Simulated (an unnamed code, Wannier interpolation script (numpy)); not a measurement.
**Strain and the Hall conductivities of ZnAg**

How sensitive is the Hall response of ZnAg to the lattice?

Method: PBE, plane waves, spinors with spin–orbit coupling; Wannier interpolation on the unnamed code's states.

**1. Set-up**

The structure is cubic, space group Pm-3m (No. 221). Conventional cell: a = 3.156 Å, b = 3.156 Å, c = 3.156 Å, α = 90.00°, β = 90.00°, γ = 90.00°. Nearest to Zn lie 8 Ag at 2.73 Å. Nearest to Ag lie 8 Zn at 2.73 Å. Farther neighbours are not listed.

The cell is taken from the Crystallography Open Database. 

**2. Self-consistent run, the unnamed code**

A spin Hall current needs spin–orbit coupling here, so the states are spinors from the start. The run fixes the density and the energy scale for the windows of the Wannier step. A path through the zone is solved too, as a test for the model.

input.yaml

```yaml
crystal:
  lattice:
    - [3.156, 0.0, 0.0]
    - [0.0, 3.156, 0.0]
    - [0.0, 0.0, 3.156]
  atoms:
    - { symbol: Zn, position: [0.5, 0.5, 0.5] }
    - { symbol: Ag, position: [0.0, 0.0, 0.0] }
kpoints:
  mp_grid: { grid: [7, 7, 7] }
  band_path:
    path:
      - [0.0, 0.0, 0.0]
      - [0.0, 0.5, 0.0]
      - [0.5, 0.5, 0.0]
      - [0.0, 0.0, 0.0]
      - [0.5, 0.5, 0.5]
      - [0.0, 0.5, 0.0]
    npoints: 15
scf:
  occupations: { method: fermi_dirac, width: 0.05 }
  n_extra_bands: 15
  max_iter: 120
hamiltonian:
  xc: pbe
magnetization:
  noncollinear: true
  spin_orbit: true
output:
  write_bands: true
  eigenvalues: true
checkpoint:
  write: ck
```

Command:

```
$ dft run input.yaml --threads 4 --pin off --max-ram 9216MiB --backend cpu --events-out ev --progress --plain --runs-dir out
```

Numbers of over 12 decimals in the logs are rounded to 6 here.

The program printed:

```text
scf.n_extra_bands = 15 over 31 filled bands (N_el = 31.0): the run solves 46 bands
Engine: dft, x86_64-unknown-linux-gnu
Pseudopotentials: kind: paw_fr
Pseudopotential: Zn, paw_fr, valence charge 12, recommended cutoff 420 eV (normal), Zn.paw#standard-fr
Pseudopotential: Ag, paw_fr, valence charge 19, recommended cutoff 420 eV (normal), Ag.paw#standard-fr
Functional definition: PBE
[...]
k-point 0: bands = [... 27 lower, 10.6530, 10.9642, 10.9642, 20.0874, 20.0874, 20.5197, 20.5197, 20.5197, ... 11 higher]
  k-point 1: bands = [... 27 lower, 10.5696, 10.8575, 10.8575, 18.2093, 18.2093, 20.7937, 20.7937, 21.0779, ... 11 higher]
  k-point 2: bands = [... 27 lower, 10.3021, 10.7262, 10.7262, 15.1283, 15.1283, 22.2983, 22.2983, 22.5935, ... 11 higher]
  k-point 19: bands = [... 27 lower, 11.0348, 16.0112, 16.0112, 17.4541, 17.4541, 18.3411, 18.3411, 18.4746, ... 11 higher]
[key lines of the parts left out:]
SCF converged after 8 iterations
Magnetization: |M| = 0.0000 μB,  M = (+0.0000, +0.0000, +0.0000) μB
Free energy (F): -10912.113206 eV
Fermi energy:    15.181797 eV
```

It took 2.4 s on 4 threads of Intel Xeon 6975P-C (Granite Rapids), shared host; peak memory 0.52 GiB.

This step gave:

```yaml
fermi_energy: 15.18 eV
```

The run, held to time reversal, converged; its Fermi energy lies at 15.18 eV on this program's zero.

**3. Overlaps and projections**

The dense sums are done on a tight-binding model made from this coarse mesh. The frozen window covers the Fermi energy, where the model has to be best; the outer window reaches high to give the trial orbitals states to project on.

Trial orbitals: Zn 4s, Zn 4p, Zn 3d, Ag 5s, Ag 5p and Ag 4d (36 spinor functions). The windows are counted from the Fermi energy of the run before: outer to 39.6 eV above it, frozen to 3.0 eV.

input.yaml, the sections that differ from step 2:

```yaml
kpoints:
  mp_grid: { grid: [7, 7, 7] }
checkpoint:
  read: ck
output:
  wannier:
    kmesh: [4, 4, 4]
    projections:
      - { species: Zn, l: s, shell: 4 }
      - { species: Zn, l: p, shell: 4 }
      - { species: Zn, l: d, shell: 3 }
      - { species: Ag, l: s, shell: 5 }
      - { species: Ag, l: p, shell: 5 }
      - { species: Ag, l: d, shell: 4 }
    seedname: w
    disentanglement: { window: [5.44, 54.83], frozen_window: [5.44, 18.18] }
# crystal, scf, hamiltonian, magnetization: as in step 2
```

The program printed:

```text
Zn: the file doesn't list 4p, so it is added from the neutral free atom; the dataset's partial waves leave at most 2.0e-4 of an orbital's norm unspanned inside its sphere
Ag: the file doesn't list 5p, so it is added from the neutral free atom; the dataset's partial waves leave at most 1.1e-2 of an orbital's norm unspanned inside its sphere
[...]
Crystal: 2 atoms, lattice volume = 31.435 Å³
[...]
k-point 0: bands = [... 27 lower, 10.6530, 10.9641, 10.9641, 20.0874, 20.0874, 20.5197, 20.5197, 20.5197, ... 11 higher]
  k-point 1: bands = [... 27 lower, 10.5695, 10.8574, 10.8574, 18.2093, 18.2093, 20.7937, 20.7937, 21.0779, ... 11 higher]
  k-point 2: bands = [... 27 lower, 10.3021, 10.7261, 10.7261, 15.1283, 15.1283, 22.2983, 22.2983, 22.5935, ... 11 higher]
  k-point 19: bands = [... 27 lower, 11.0348, 16.0112, 16.0112, 17.4541, 17.4541, 18.3411, 18.3411, 18.4746, ... 11 higher]
[key lines of the parts left out:]
SCF converged after 3 iterations
Magnetization: |M| = 0.0000 μB,  M = (+0.0000, +0.0000, +0.0000) μB
Free energy (F): -10912.113206 eV
Fermi energy:    15.181785 eV
```

Wall time 5.5 s (4 threads); peak memory 0.69 GiB.

The run warns that some states missed the solver's threshold; the test on the path below shows whether that reached the model.

The run wrote the overlaps, projections and energies for the next step.

**4. Sums over the zone**

Now the model is summed over the zone. Several meshes show the convergence; the finer ones use the symmetry of the state to skip equivalent points.

A script picks the subspace from the projections, lowers the spread by a short descent, and takes spin and orbital operators from the orthonormalised projections. Pairs of states closer than 0.02 eV are damped in the spin and orbital sums (the key broadening serves the optics alone). Meshes are rounded to multiples of the Wannier mesh, and the results are averaged over the point group, which imposes its zeros and equalities. The tops of the windows are set anew from the energies on the Wannier mesh. The key l_leaves_out drops the listed p shells from the orbital operator. 

berry.in

```
seed = w
model = projections
fermi_energy = 15.18180
temperature = 100
threads = 4
electrons = 23
meshes = 24 24 24  52 52 52  80 80 80
reduce_mesh = true
outer_window = 5.44 53.43
frozen_window = 5.44 18.18
subspace_iterations = 15
spread_steps = 150
start = atomic
l_leaves_out = 2 5  # p shells of the metals
broadening = 0.05
bands_file = bands.tsv
path = 0 0 0  0 0.5 0  0.5 0.5 0  0 0 0  0.5 0.5 0.5  0 0.5 0
check_window = 1.5
```

Command:

```
$ python berry.py berry.in
```

The program printed:

```text
Wannier interpolation of Berry-phase quantities

 bands 86, functions 36, k-points 64 (4 4 4), neighbours 6
 states in the outer window: 64 to 74; frozen: 22 to 28
 subspace: Omega_I = 21.8467 A^2 after 15 iterations; least singular value of the projections 1.01e-01; spread descent 28 steps; share on the trial orbitals 0.9924
 total spread 35.4155 A^2
   n      centre (A)                     spread (A^2)
   1    1.5780    1.5780    1.5780     1.4285
   2    1.5780    1.5780    1.5780     1.4285
   3    1.5780    1.5780    1.5780     1.5286
   4    1.5780    1.5780    1.5780     1.5286
   5    1.5780    1.5780    1.5780     1.5286
   6    1.5780    1.5780    1.5780     1.5286
[...]
sums are averaged over 96 operations of the point group (48 with time reversal)
 Fermi level of the model for 23 electrons at 100 K: 14.9531 eV (-229 meV from the typed one)

 bands on the path within 1.5 eV of the Fermi level: miss against the run's own, r.m.s. 114.2 meV, largest 270 meV (102 levels)
 model ready after 5 s

 anomalous Hall conductivity at the Fermi level (S/cm)
   mesh            T = 0: yz          zx          xy    |  T: yz          zx          xy       seconds   points summed
   24   24   24          0.0         0.0         0.0  |         0.0         0.0         0.0       7.3     13824
   52   52   52          0.0         0.0         0.0  |         0.0         0.0         0.0       2.9      5376
   80   80   80          0.0         0.0         0.0  |         0.0         0.0         0.0       9.5     18304
 mesh 24 24 24: spin Hall z:xy x:yz y:zx     -25.9     -25.9     -25.9; orbital     106.2     106.2     106.2; Nernst   0.000   0.000   0.000
 mesh 52 52 52: spin Hall z:xy x:yz y:zx     -11.5     -11.5     -11.5; orbital     168.7     168.7     168.7; Nernst   0.000   0.000   0.000
 mesh 80 80 80: spin Hall z:xy x:yz y:zx      -5.1      -5.1      -5.1; orbital     160.4     160.4     160.4; Nernst   0.000   0.000   0.000
 largest part removed by the averaging on the shifted mesh 24 24 24 (noise of model and mesh): ahc 0, shc 14, ohc 130

 at the Fermi level, T = 100 K: states below 23.000, density of states 0.557 /eV a cell
[...]
plasma energies xx yy zz (eV):    9.557    9.557    9.557
[...]
spin Hall conductivity ((hbar/e) S/cm); rows current, columns field
   x         0.0        0.0        0.0
             0.0        0.0       -5.1
             0.0        5.1        0.0
   y         0.0        0.0        5.1
             0.0        0.0        0.0
            -5.1        0.0        0.0
   z         0.0       -5.1        0.0
             5.1        0.0        0.0
             0.0        0.0        0.0
 orbital (atom-centred) Hall conductivity ((hbar/e) S/cm); rows current, columns field
   x         0.0        0.0        0.0
             0.0        0.0      160.4
             0.0     -160.4        0.0
   y         0.0        0.0     -160.4
             0.0        0.0        0.0
           160.4        0.0        0.0
   z         0.0      160.4        0.0
          -160.4        0.0        0.0
             0.0        0.0        0.0
[...]
done after 25 s
```

It took 25 s on 4 threads; peak memory 0.32 GiB.

The model misses the run's bands near the Fermi energy by more than 50 meV r.m.s. or 400 meV, so its sums are not taken as properties.

Numbers from this step:

* least singular value of the projections: 0.1006
* miss along the path near the Fermi energy, r.m.s.: 0.1142 eV
* miss along the path near the Fermi energy, largest: 0.2705 eV

**5. SCF on spinors, the unnamed code**

The cell is changed (volume strain +0.060, counted from the unstrained cell), and the chain is run anew.

The cell differs from the one that the last finished run ended in (a 3.156 → 3.218 Å, b 3.156 → 3.218 Å, c 3.156 → 3.218 Å).

input.yaml, the sections that differ from step 3:

```yaml
crystal:
  lattice:
    - [3.21789807, 0.0, 0.0]
    - [0.0, 3.21789807, 0.0]
    - [0.0, 0.0, 3.21789807]
  atoms:
    - { symbol: Zn, position: [0.5, 0.5, 0.5] }
    - { symbol: Ag, position: [0.0, 0.0, 0.0] }
kpoints:
  mp_grid: { grid: [7, 7, 7] }
  band_path:
    path:
      - [0.0, 0.0, 0.0]
      - [0.0, 0.5, 0.0]
      - [0.5, 0.5, 0.0]
      - [0.0, 0.0, 0.0]
      - [0.5, 0.5, 0.5]
      - [0.0, 0.5, 0.0]
    npoints: 15
output:
  write_bands: true
  eigenvalues: true
checkpoint:
  write: ck
# scf, hamiltonian, magnetization: as in step 3
```

Command:

```
$ dft run input.yaml --threads 4 --pin off --max-ram 9216MiB --backend cpu --events-out ev --progress --plain --runs-dir out
```

The program printed:

```text
[...]
Crystal: 2 atoms, lattice volume = 33.321 Å³
Basis set: ecut = 420 eV, 619 PW (Γ)
Bands: 46, of which v1, the nominal top of the filled ones, is band 31 counted from 1 (30 counted from 0)
Symmetry: 48 space group operations + 48 with time reversal
[...]
k-points: 20 of 343
Projection manifold: j_resolved (fully-relativistic pseudo-atomic orbitals)
[...]
k-point 0: bands = [... 27 lower, 9.6473, 9.9497, 9.9497, 18.8592, 18.8592, 19.2683, 19.2683, 19.2683, ... 11 higher]
  k-point 1: bands = [... 27 lower, 9.5776, 9.8558, 9.8558, 16.9881, 16.9881, 19.5195, 19.5195, 19.7892, ... 11 higher]
  k-point 2: bands = [... 27 lower, 9.3528, 9.7377, 9.7377, 13.9918, 13.9918, 20.9325, 20.9325, 21.2127, ... 11 higher]
  k-point 19: bands = [... 27 lower, 10.0135, 14.7630, 14.7630, 16.1800, 16.1800, 17.1236, 17.1236, 17.2485, ... 11 higher]
[key lines of the parts left out:]
SCF converged after 8 iterations
Magnetization: |M| = 0.0000 μB,  M = (+0.0000, +0.0000, +0.0000) μB
Free energy (F): -10912.107141 eV
Fermi energy:    14.029698 eV
```

Wall time 2.5 s (4 threads); peak memory 0.53 GiB; 8.9 s of CPU time.

Read from the output:

- Fermi energy: 14.03 eV

The run, held to time reversal, converged; its Fermi energy lies at 14.03 eV on this program's zero.

**6. Overlaps and projections**

The Wannier step is made anew for this run.

Trial orbitals: Zn 4s, Zn 4p, Zn 3d, Ag 5s, Ag 5p and Ag 4d (36 spinor functions). The windows are counted from the Fermi energy of the run before: outer to 38.1 eV above it, frozen to 3.0 eV.

input.yaml, the sections that differ from step 5:

```yaml
kpoints:
  mp_grid: { grid: [7, 7, 7] }
checkpoint:
  read: ck
output:
  wannier:
    kmesh: [4, 4, 4]
    projections:
      - { species: Zn, l: s, shell: 4 }
      - { species: Zn, l: p, shell: 4 }
      - { species: Zn, l: d, shell: 3 }
      - { species: Ag, l: s, shell: 5 }
      - { species: Ag, l: p, shell: 5 }
      - { species: Ag, l: d, shell: 4 }
    seedname: w
    disentanglement:
      window: [4.77, 52.17]
      frozen_window: [4.77, 17.03]
      conv_tol: 1.0e-07
      mix: 0.5
    minimise: true
    conv_tol: 1.0e-05
    max_iter: 1500
    write_tb: true
# crystal, scf, hamiltonian, magnetization: as in step 5
```

The program printed:

```text
[...]
Crystal: 2 atoms, lattice volume = 33.321 Å³
Basis set: ecut = 420 eV, 619 PW (Γ)
Bands: 46, of which v1, the nominal top of the filled ones, is band 31 counted from 1 (30 counted from 0)
Symmetry: 48 space group operations + 48 with time reversal
[...]
k-points: 20 of 343
Projection manifold: j_resolved (fully-relativistic pseudo-atomic orbitals)
[...]
Wannier search: line search 1 of at most 1500: gauge-dependent spread (as the search counts it) 14.1691990 Å², largest recent change 6.0e0 Å² and fall left 5.5e-2 Å² against conv_tol 1.0e-5 Å², 0 stops escaped
WARN: <dir> by an estimate from the overlaps, the levels of the selected subspace lie 0.031 eV from the frozen bands on average, midway between mesh points. Up to 0.02 eV counts as a good interpolation. More projections, another frozen window or a finer output.wannier.kmesh can bring them closer
[key lines of the parts left out:]
SCF converged after 3 iterations
Magnetization: |M| = 0.0000 μB,  M = (+0.0000, +0.0000, +0.0000) μB
Free energy (F): -10912.107141 eV
Fermi energy:    14.029688 eV
```

Run time: 8.1 s. Hardware: 4 threads; peak memory 0.7 GiB; 23 s of CPU time.

Numbers from this step:

```yaml
gauge_invariant_spread: 22.20 Å²
total_spread: 28.21 Å²
line_searches_of_the_spread: 31
subspace_iterations: 49
mean_miss_of_frozen_states_between_mesh_points: 0.03076 eV
```

The run warns that some states missed the solver's threshold; the test on the path below shows whether that reached the model.

**7. Berry-phase sums**

The script again builds its own model from the overlaps and sums it.

berry.in

```
seed = w
model = projections
fermi_energy = 14.02970
temperature = 100
threads = 4
electrons = 23
meshes = 24 24 24  52 52 52  80 80 80
reduce_mesh = true
outer_window = 4.77 50.62
frozen_window = 4.77 17.03
subspace_iterations = 15
spread_steps = 150
start = atomic
broadening = 0.2
bands_file = bands.tsv
path = 0 0 0  0 0.5 0  0.5 0.5 0  0 0 0  0.5 0.5 0.5  0 0.5 0
check_window = 1.5
```

Command:

```
$ python berry.py berry.in
```

The program printed:

```text
Wannier interpolation of Berry-phase quantities

 bands 86, functions 36, k-points 64 (4 4 4), neighbours 6
 states in the outer window: 64 to 74; frozen: 22 to 28
 subspace: Omega_I = 22.3474 A^2 after 15 iterations; least singular value of the projections 1.08e-01; spread descent 26 steps; share on the trial orbitals 0.9924
 total spread 36.2574 A^2
   n      centre (A)                     spread (A^2)
   1    1.6089    1.6089    1.6089     1.4834
   2    1.6089    1.6089    1.6089     1.4834
   3    1.6089    1.6089    1.6089     1.5743
   4    1.6089    1.6089    1.6089     1.5743
   5    1.6089    1.6089    1.6089     1.5744
   6    1.6089    1.6089    1.6089     1.5744
[...]
sums are averaged over 96 operations of the point group (48 with time reversal)
 Fermi level of the model for 23 electrons at 100 K: 13.8401 eV (-190 meV from the typed one)

 bands on the path within 1.5 eV of the Fermi level: miss against the run's own, r.m.s. 83.2 meV, largest 230 meV (136 levels)
 model ready after 5 s

 anomalous Hall conductivity at the Fermi level (S/cm)
   mesh            T = 0: yz          zx          xy    |  T: yz          zx          xy       seconds   points summed
   24   24   24          0.0         0.0         0.0  |         0.0         0.0         0.0       7.3     13824
   52   52   52          0.0         0.0         0.0  |         0.0         0.0         0.0       3.0      5376
   80   80   80          0.0         0.0         0.0  |         0.0         0.0         0.0       9.8     18304
 mesh 24 24 24: spin Hall z:xy x:yz y:zx     -17.3     -17.3     -17.3; orbital     -47.7     -47.7     -47.7; Nernst   0.000   0.000   0.000
 mesh 52 52 52: spin Hall z:xy x:yz y:zx     -15.9     -15.9     -15.9; orbital    -110.2    -110.2    -110.2; Nernst   0.000   0.000   0.000
 mesh 80 80 80: spin Hall z:xy x:yz y:zx      -5.5      -5.5      -5.5; orbital    -144.2    -144.2    -144.2; Nernst   0.000   0.000   0.000
 largest part removed by the averaging on the shifted mesh 24 24 24 (noise of model and mesh): ahc 0, shc 3, ohc 182

 at the Fermi level, T = 100 K: states below 23.003, density of states 0.503 /eV a cell
[...]
plasma energies xx yy zz (eV):    8.670    8.670    8.670
[...]
spin Hall conductivity ((hbar/e) S/cm); rows current, columns field
   x         0.0        0.0        0.0
             0.0        0.0       -5.5
             0.0        5.5        0.0
   y         0.0        0.0        5.5
             0.0        0.0        0.0
            -5.5        0.0        0.0
   z         0.0       -5.5        0.0
             5.5        0.0        0.0
             0.0        0.0        0.0
 orbital (atom-centred) Hall conductivity ((hbar/e) S/cm); rows current, columns field
   x         0.0        0.0        0.0
             0.0        0.0     -144.2
             0.0      144.2        0.0
   y         0.0        0.0      144.2
             0.0        0.0        0.0
          -144.2        0.0        0.0
   z         0.0     -144.2        0.0
           144.2        0.0        0.0
             0.0        0.0        0.0
[...]
done after 25 s
```

Wall time 25 s (4 threads); peak memory 0.34 GiB; 90 s of CPU time.

The model misses the run's bands near the Fermi energy by more than 50 meV r.m.s. or 400 meV, so its sums are not taken as properties.

Read from the output:

- least singular value of the projections: 0.1083
- miss along the path near the Fermi energy, r.m.s.: 0.08321 eV
- miss along the path near the Fermi energy, largest: 0.2301 eV

**8. Self-consistent run, the unnamed code**

The cell is changed (volume strain +0.030, counted from the unstrained cell), and the chain is run anew.

The cell differs from the one that the last finished run ended in (a 3.218 → 3.187 Å, b 3.218 → 3.187 Å, c 3.218 → 3.187 Å).

input.yaml, the sections that differ from step 6:

```yaml
crystal:
  lattice:
    - [3.18724956, 0.0, 0.0]
    - [0.0, 3.18724956, 0.0]
    - [0.0, 0.0, 3.18724956]
  atoms:
    - { symbol: Zn, position: [0.5, 0.5, 0.5] }
    - { symbol: Ag, position: [0.0, 0.0, 0.0] }
kpoints:
  mp_grid: { grid: [7, 7, 7] }
  band_path:
    path:
      - [0.0, 0.0, 0.0]
      - [0.0, 0.5, 0.0]
      - [0.5, 0.5, 0.0]
      - [0.0, 0.0, 0.0]
      - [0.5, 0.5, 0.5]
      - [0.0, 0.5, 0.0]
    npoints: 15
output:
  write_bands: true
  eigenvalues: true
checkpoint:
  write: ck
# scf, hamiltonian, magnetization: as in step 6
```

Command:

```
$ dft run input.yaml --threads 4 --pin off --max-ram 9216MiB --backend cpu --events-out ev --progress --plain --runs-dir out
```

The program printed:

```text
[...]
Crystal: 2 atoms, lattice volume = 32.378 Å³
Basis set: ecut = 420 eV, 619 PW (Γ)
Bands: 46, of which v1, the nominal top of the filled ones, is band 31 counted from 1 (30 counted from 0)
Symmetry: 48 space group operations + 48 with time reversal
[...]
k-points: 20 of 343
Projection manifold: j_resolved (fully-relativistic pseudo-atomic orbitals)
[...]
k-point 0: bands = [... 27 lower, 10.1347, 10.4415, 10.4415, 19.4556, 19.4556, 19.8760, 19.8760, 19.8760, ... 11 higher]
  k-point 1: bands = [... 27 lower, 10.0585, 10.3415, 10.3415, 17.5811, 17.5811, 20.1382, 20.1382, 20.4148, ... 11 higher]
  k-point 2: bands = [... 27 lower, 9.8134, 10.2171, 10.2171, 14.5429, 14.5429, 21.5956, 21.5956, 21.8831, ... 11 higher]
  k-point 19: bands = [... 27 lower, 10.5088, 15.3699, 15.3699, 16.7970, 16.7970, 17.7138, 17.7138, 17.8428, ... 11 higher]
[key lines of the parts left out:]
SCF converged after 8 iterations
Magnetization: |M| = 0.0000 μB,  M = (+0.0000, +0.0000, +0.0000) μB
Free energy (F): -10912.118007 eV
Fermi energy:    14.588151 eV
```

The job ended after 2.5 s (4 threads; peak memory 0.5 GiB; 8.8 s of CPU time).

Numbers from this step:

* Fermi energy: 14.59 eV

The run, held to time reversal, converged; its Fermi energy lies at 14.59 eV on this program's zero.

[end of part 1 of 2]

[Logs and program files are shortened in this print: banners, set-up blocks, solver, clock and traceback lines can be left out without a mark of their own.]

[Logs are printed without paths, hosts, clocks, repeated set-up lines and the standing remarks that a program may print on its own settings, such as how far it seeks lower states.]

[Hosts, paths, dates, database ids (printed as entryN), source tags and the programs' standing remarks are cut or masked in the printed files.]

[Where a cell is said to come from a database of computed structures, the database is the Materials Project.]

[Lattice constants of own cells that a recipe calls measured were typed without a cited source.]
